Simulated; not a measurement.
## Charge state −2 of V_Si in Si3N4 (P6_3/m)

Aim: the structure, spin and electronic states of V_Si in Si3N4 (P6_3/m) with charge −2. The model is a cell of 126 host atoms with 1 Si taken out.

Program: an electronic-structure code. Level of theory: plane-wave PAW DFT, PBEsol and r2SCAN; relaxation and single points of a defect supercell at fixed charge in a uniform background. Results are calculated unless marked as measured.

This is a report of a sequence of runs, with most program output left out.

### Step 1. The structure

The cell holds 125 atoms: 53 Si and 72 N. Its edges and angles: a = 13.206 Å, b = 13.206 Å, c = 8.731 Å, α = 90.0°, β = 90.0°, γ = 120.0°. It derives from Si3N4 (space group P6_3/m). Nearest the centre at fractional (0.353, 0.473, 0.583): N61 at 1.73 Å, N112 at 1.74 Å, N70 at 1.74 Å, N66 at 1.74 Å, Si85 at 2.91 Å, Si2 at 2.91 Å, Si55 at 3.00 Å, Si51 at 3.00 Å. The cell carries charge −2.

Known beforehand: the electronic dielectric constant, (4.29, 4.29, 4.37), and the static one, (8.29, 8.29, 8.25), from a response run on this crystal (DFPT, PBEsol) at that run's own cell.

The cell's shortest repeat is 8.7 Å.

The total moment is held at 2 μB.

### Step 2. Relaxation, PBEsol

Random displacements of about 0.05 Å break the site symmetry at the start, so that the relaxation can reach a distorted minimum if there is one. Forces are taken at one point at (¼, ¼, ¼). The cell holds 2 electrons more than the neutral one, with a uniform background that keeps it neutral on the whole. The moment is locked at 2 μB to get this spin state; other moments, where tried, are runs of their own.

The input, qm2_M2.relax/input.yaml:

```yaml
crystal:
  lattice:
    - [11.43668588, 6.60297367, 0.0]
    - [-11.43668588, 6.60297367, 0.0]
    - [0.0, 0.0, 8.73076733]
  atoms:
    - { symbol: Si, position: [0.01950046, 0.80655545, 0.25] }
    - { symbol: Si, position: [0.3528338, 0.47322211, 0.25] }
    - { symbol: Si, position: [0.68616713, 0.13988878, 0.25] }
    - { symbol: Si, position: [0.21294502, 0.01950046, 0.08333333] }
    - { symbol: Si, position: [0.54627835, 0.68616713, 0.08333333] }
    - { symbol: Si, position: [0.87961168, 0.3528338, 0.08333333] }
    - { symbol: Si, position: [0.13988878, 0.45372165, 0.08333333] }
    - { symbol: Si, position: [0.47322211, 0.12038832, 0.08333333] }
    - { symbol: Si, position: [0.80655545, 0.78705498, 0.08333333] }
    - { symbol: Si, position: [0.19344455, 0.21294502, 0.25] }
    - { symbol: Si, position: [0.52677789, 0.87961168, 0.25] }
    - { symbol: Si, position: [0.86011122, 0.54627835, 0.25] }
    - { symbol: Si, position: [0.12038832, 0.6471662, 0.25] }
    - { symbol: Si, position: [0.45372165, 0.31383287, 0.25] }
    - { symbol: Si, position: [0.78705498, 0.98049954, 0.25] }
    - { symbol: Si, position: [0.31383287, 0.86011122, 0.08333333] }
    - { symbol: Si, position: [0.6471662, 0.52677789, 0.08333333] }
    - { symbol: Si, position: [0.98049954, 0.19344455, 0.08333333] }
    - { symbol: "N", position: [0.0, 0.66666667, 0.25] }
    - { symbol: "N", position: [0.33333333, 0.33333333, 0.25] }
    - { symbol: "N", position: [0.66666667, 0.0, 0.25] }
    - { symbol: "N", position: [0.0, 0.33333333, 0.08333333] }
    - { symbol: "N", position: [0.33333333, 0.0, 0.08333333] }
    - { symbol: "N", position: [0.66666667, 0.66666667, 0.08333333] }
    - { symbol: "N", position: [0.21345843, 0.45653274, 0.25] }
    - { symbol: "N", position: [0.54679176, 0.12319941, 0.25] }
    - { symbol: "N", position: [0.8801251, 0.78986608, 0.25] }
    - { symbol: "N", position: [0.09025902, 0.8801251, 0.08333333] }
    - { symbol: "N", position: [0.42359235, 0.54679176, 0.08333333] }
    - { symbol: "N", position: [0.75692569, 0.21345843, 0.08333333] }
    - { symbol: "N", position: [0.12319941, 0.57640765, 0.08333333] }
    - { symbol: "N", position: [0.45653274, 0.24307431, 0.08333333] }
    - { symbol: "N", position: [0.78986608, 0.90974098, 0.08333333] }
    - { symbol: "N", position: [0.21013392, 0.09025902, 0.25] }
    - { symbol: "N", position: [0.54346726, 0.75692569, 0.25] }
    - { symbol: "N", position: [0.87680059, 0.42359235, 0.25] }
    - { symbol: "N", position: [0.1198749, 0.21013392, 0.08333333] }
    - { symbol: "N", position: [0.45320824, 0.87680059, 0.08333333] }
    - { symbol: "N", position: [0.78654157, 0.54346726, 0.08333333] }
    - { symbol: "N", position: [0.24307431, 0.78654157, 0.25] }
    - { symbol: "N", position: [0.57640765, 0.45320824, 0.25] }
    - { symbol: "N", position: [0.90974098, 0.1198749, 0.25] }
    - { symbol: Si, position: [0.01950046, 0.80655545, 0.58333333] }
    - { symbol: Si, position: [0.68616713, 0.13988878, 0.58333333] }
    - { symbol: Si, position: [0.21294502, 0.01950046, 0.41666667] }
    - { symbol: Si, position: [0.54627835, 0.68616713, 0.41666667] }
    - { symbol: Si, position: [0.87961168, 0.3528338, 0.41666667] }
    - { symbol: Si, position: [0.13988878, 0.45372165, 0.41666667] }
    - { symbol: Si, position: [0.47322211, 0.12038832, 0.41666667] }
    - { symbol: Si, position: [0.80655545, 0.78705498, 0.41666667] }
    - { symbol: Si, position: [0.19344455, 0.21294502, 0.58333333] }
    - { symbol: Si, position: [0.52677789, 0.87961168, 0.58333333] }
    - { symbol: Si, position: [0.86011122, 0.54627835, 0.58333333] }
    - { symbol: Si, position: [0.12038832, 0.6471662, 0.58333333] }
    - { symbol: Si, position: [0.45372165, 0.31383287, 0.58333333] }
    - { symbol: Si, position: [0.78705498, 0.98049954, 0.58333333] }
    - { symbol: Si, position: [0.31383287, 0.86011122, 0.41666667] }
    - { symbol: Si, position: [0.6471662, 0.52677789, 0.41666667] }
    - { symbol: Si, position: [0.98049954, 0.19344455, 0.41666667] }
    - { symbol: "N", position: [0.0, 0.66666667, 0.58333333] }
    - { symbol: "N", position: [0.33333333, 0.33333333, 0.58333333] }
    - { symbol: "N", position: [0.66666667, 0.0, 0.58333333] }
    - { symbol: "N", position: [0.0, 0.33333333, 0.41666667] }
    - { symbol: "N", position: [0.33333333, 0.0, 0.41666667] }
    - { symbol: "N", position: [0.66666667, 0.66666667, 0.41666667] }
    - { symbol: "N", position: [0.21345843, 0.45653274, 0.58333333] }
    - { symbol: "N", position: [0.54679176, 0.12319941, 0.58333333] }
    - { symbol: "N", position: [0.8801251, 0.78986608, 0.58333333] }
    - { symbol: "N", position: [0.09025902, 0.8801251, 0.41666667] }
    - { symbol: "N", position: [0.42359235, 0.54679176, 0.41666667] }
    - { symbol: "N", position: [0.75692569, 0.21345843, 0.41666667] }
    - { symbol: "N", position: [0.12319941, 0.57640765, 0.41666667] }
    - { symbol: "N", position: [0.45653274, 0.24307431, 0.41666667] }
    - { symbol: "N", position: [0.78986608, 0.90974098, 0.41666667] }
    - { symbol: "N", position: [0.21013392, 0.09025902, 0.58333333] }
    - { symbol: "N", position: [0.54346726, 0.75692569, 0.58333333] }
    - { symbol: "N", position: [0.87680059, 0.42359235, 0.58333333] }
    - { symbol: "N", position: [0.1198749, 0.21013392, 0.41666667] }
    - { symbol: "N", position: [0.45320824, 0.87680059, 0.41666667] }
    - { symbol: "N", position: [0.78654157, 0.54346726, 0.41666667] }
    - { symbol: "N", position: [0.24307431, 0.78654157, 0.58333333] }
    - { symbol: "N", position: [0.57640765, 0.45320824, 0.58333333] }
    - { symbol: "N", position: [0.90974098, 0.1198749, 0.58333333] }
    - { symbol: Si, position: [0.01950046, 0.80655545, 0.91666667] }
    - { symbol: Si, position: [0.3528338, 0.47322211, 0.91666667] }
    - { symbol: Si, position: [0.68616713, 0.13988878, 0.91666667] }
    - { symbol: Si, position: [0.21294502, 0.01950046, 0.75] }
    - { symbol: Si, position: [0.54627835, 0.68616713, 0.75] }
    - { symbol: Si, position: [0.87961168, 0.3528338, 0.75] }
    - { symbol: Si, position: [0.13988878, 0.45372165, 0.75] }
    - { symbol: Si, position: [0.47322211, 0.12038832, 0.75] }
    - { symbol: Si, position: [0.80655545, 0.78705498, 0.75] }
    - { symbol: Si, position: [0.19344455, 0.21294502, 0.91666667] }
    - { symbol: Si, position: [0.52677789, 0.87961168, 0.91666667] }
    - { symbol: Si, position: [0.86011122, 0.54627835, 0.91666667] }
    - { symbol: Si, position: [0.12038832, 0.6471662, 0.91666667] }
    - { symbol: Si, position: [0.45372165, 0.31383287, 0.91666667] }
    - { symbol: Si, position: [0.78705498, 0.98049954, 0.91666667] }
    - { symbol: Si, position: [0.31383287, 0.86011122, 0.75] }
    - { symbol: Si, position: [0.6471662, 0.52677789, 0.75] }
    - { symbol: Si, position: [0.98049954, 0.19344455, 0.75] }
    - { symbol: "N", position: [0.0, 0.66666667, 0.91666667] }
    - { symbol: "N", position: [0.33333333, 0.33333333, 0.91666667] }
    - { symbol: "N", position: [0.66666667, 0.0, 0.91666667] }
    - { symbol: "N", position: [0.0, 0.33333333, 0.75] }
    - { symbol: "N", position: [0.33333333, 0.0, 0.75] }
    - { symbol: "N", position: [0.66666667, 0.66666667, 0.75] }
    - { symbol: "N", position: [0.21345843, 0.45653274, 0.91666667] }
    - { symbol: "N", position: [0.54679176, 0.12319941, 0.91666667] }
    - { symbol: "N", position: [0.8801251, 0.78986608, 0.91666667] }
    - { symbol: "N", position: [0.09025902, 0.8801251, 0.75] }
    - { symbol: "N", position: [0.42359235, 0.54679176, 0.75] }
    - { symbol: "N", position: [0.75692569, 0.21345843, 0.75] }
    - { symbol: "N", position: [0.12319941, 0.57640765, 0.75] }
    - { symbol: "N", position: [0.45653274, 0.24307431, 0.75] }
    - { symbol: "N", position: [0.78986608, 0.90974098, 0.75] }
    - { symbol: "N", position: [0.21013392, 0.09025902, 0.91666667] }
    - { symbol: "N", position: [0.54346726, 0.75692569, 0.91666667] }
    - { symbol: "N", position: [0.87680059, 0.42359235, 0.91666667] }
    - { symbol: "N", position: [0.1198749, 0.21013392, 0.75] }
    - { symbol: "N", position: [0.45320824, 0.87680059, 0.75] }
    - { symbol: "N", position: [0.78654157, 0.54346726, 0.75] }
    - { symbol: "N", position: [0.24307431, 0.78654157, 0.91666667] }
    - { symbol: "N", position: [0.57640765, 0.45320824, 0.91666667] }
    - { symbol: "N", position: [0.90974098, 0.1198749, 0.91666667] }
  host:
    repeats: [1, 1, 3]
    atoms:
      - { symbol: Si, position: [0.01950046, 0.80655545, 0.75] }
      - { symbol: Si, position: [0.3528338, 0.47322211, 0.75] }
      # ... 40 more atoms of the perfect host
total_charge: -2
basis:
  ecutwfc: 420
  xc_grid: 2
hamiltonian:
  xc: pbesol
  pseudopotentials: { kind: paw, paw: { folder: soft_1 }, xc_functional: pbe }
kpoints:
  mp_grid: { grid: [1, 1, 1], shift: [0.25, 0.25, 0.25] }
magnetization:
  spin_polarized: true
  initial_magnetization: 2
  spin_locking: { lock_magnetization: hard }
scf:
  occupations: { method: fixed }
  max_iter: 100
output:
  forces: true
  charged_corrections:
    epsilon: [4.29, 4.29, 4.37]
    static_epsilon: [8.29, 8.29, 8.25]
    defect_position: [0.352834, 0.473222, 0.583333]
relax:
  f_tol: 0.02
  max_steps: 80
  random_displacement: { amplitude: 0.05, seed: 8737 }
checkpoint:
  write: "../qm2_M2.relax.run"
  compress: false
  write_wavefunctions: true
  write_every: 100000
```

Run with:

```bash
> dft run input.yaml --threads 4 --pin off --max-ram 15073MiB --backend cpu --events-out ev --progress --plain --runs-dir out
```

Wall time 13 min (4 threads of Arm Neoverse V2, shared host); peak memory 5.5 GiB.

The steps of the relaxation:

```
step  energy less that of the first step (eV)  largest force component (eV/Å)
   1                                   0.0000                          4.4084
   2                                  -3.5501                          2.9223
   3                                  -5.2965                          0.9173
   4                                  -5.4583                          0.3360
   5                                  -5.4343                          0.3091
   6                                  -5.4823                          0.0801
   7                                  -5.4847                          0.0929
   8                                  -5.4856                          0.0536
   9                                  -5.4871                          0.0109
  10                                  -5.4871                          0.0106
```

Relaxation step 5 was tried and not accepted.

The atoms that moved most (Å, from the sites as typed, ahead of the random displacement, the mean shift of all atoms taken out):

```
atom      dx      dy      dz  length
 N70   0.065   0.064  -0.107   0.141
N112   0.080   0.045   0.088   0.127
 N66  -0.006  -0.125  -0.005   0.125
 N61   0.064  -0.037  -0.029   0.079
 N75  -0.022  -0.068  -0.003   0.071
 N82   0.064   0.025   0.007   0.069
 N35   0.012   0.058  -0.019   0.063
 Si2  -0.012  -0.002   0.051   0.053
```

The largest force component ends at 0.0106 eV/Å, within the tolerance of 0.02 eV/Å. The energy fell by 5.49 eV, counted from the randomly displaced start.

The atoms nearest to the centre after the run:

```
atom  distance (Å)
 N61         1.804
 N66         1.821
N112         1.843
 N70         1.864
 Si2         2.856
Si85         2.861
Si51         2.959
Si55         2.970
Si88         3.017
Si90         3.025
Si48         3.029
```

### Step 3. Single point

Defect states can disperse in a cell of this size, so the energy is taken again at a 2×2×2 shifted mesh, on the relaxed structure. This run also reports how far each state near the gap is spread, and the spin density at the nuclei.

The sampling is now a 2×2×2 shifted mesh.

The input, qm2_M2.point/input.yaml:

```yaml
crystal:
  checkpoint: "../qm2_M2.relax.run"
  host: checkpoint
total_charge: -2
basis:
  ecutwfc: 420
  xc_grid: 2
hamiltonian:
  xc: pbesol
  pseudopotentials: { kind: paw, paw: { folder: soft_1 }, xc_functional: pbe }
kpoints:
  mp_grid: { grid: [2, 2, 2], shift: [0.5, 0.5, 0.5] }
magnetization:
  spin_polarized: true
  initial_magnetization: 2
  spin_locking: { lock_magnetization: hard }
scf:
  occupations: { method: fermi_dirac, width: 0.01 }
  max_iter: 100
output:
  forces: true
  eigenvalues: true
  charged_corrections:
    epsilon: [4.29, 4.29, 4.37]
    static_epsilon: [8.29, 8.29, 8.25]
    defect_position: [0.352834, 0.473222, 0.583333]
  eigenstates: { localisation: true }
  populations: true
  efg: {}
checkpoint:
  read: "../qm2_M2.relax.run"
  write: "../qm2_M2.point.run"
  compress: false
  write_wavefunctions: false
  write_every: 100000
```

Run time: 9.5 min. Hardware: 4 threads; peak memory 9.8 GiB.

Under PBEsol at a 2×2×2 shifted mesh the largest force component on this structure is 0.02 eV/Å.

[end of part 1 of 2]

[Logs are printed without paths, hosts, clocks, repeated set-up lines and the standing remarks that a program may print on its own settings, such as how far it seeks lower states.]

[Hosts, paths, dates, database ids (printed as entryN), source tags and the programs' standing remarks are cut or masked in the printed files.]

[A defect's name tells the site on which it was built; relaxed atoms can leave that site.]

[For some hosts the program warned that the k-mesh of the response run may be too coarse for force constants and the static dielectric constant; such warnings are not shown here.]
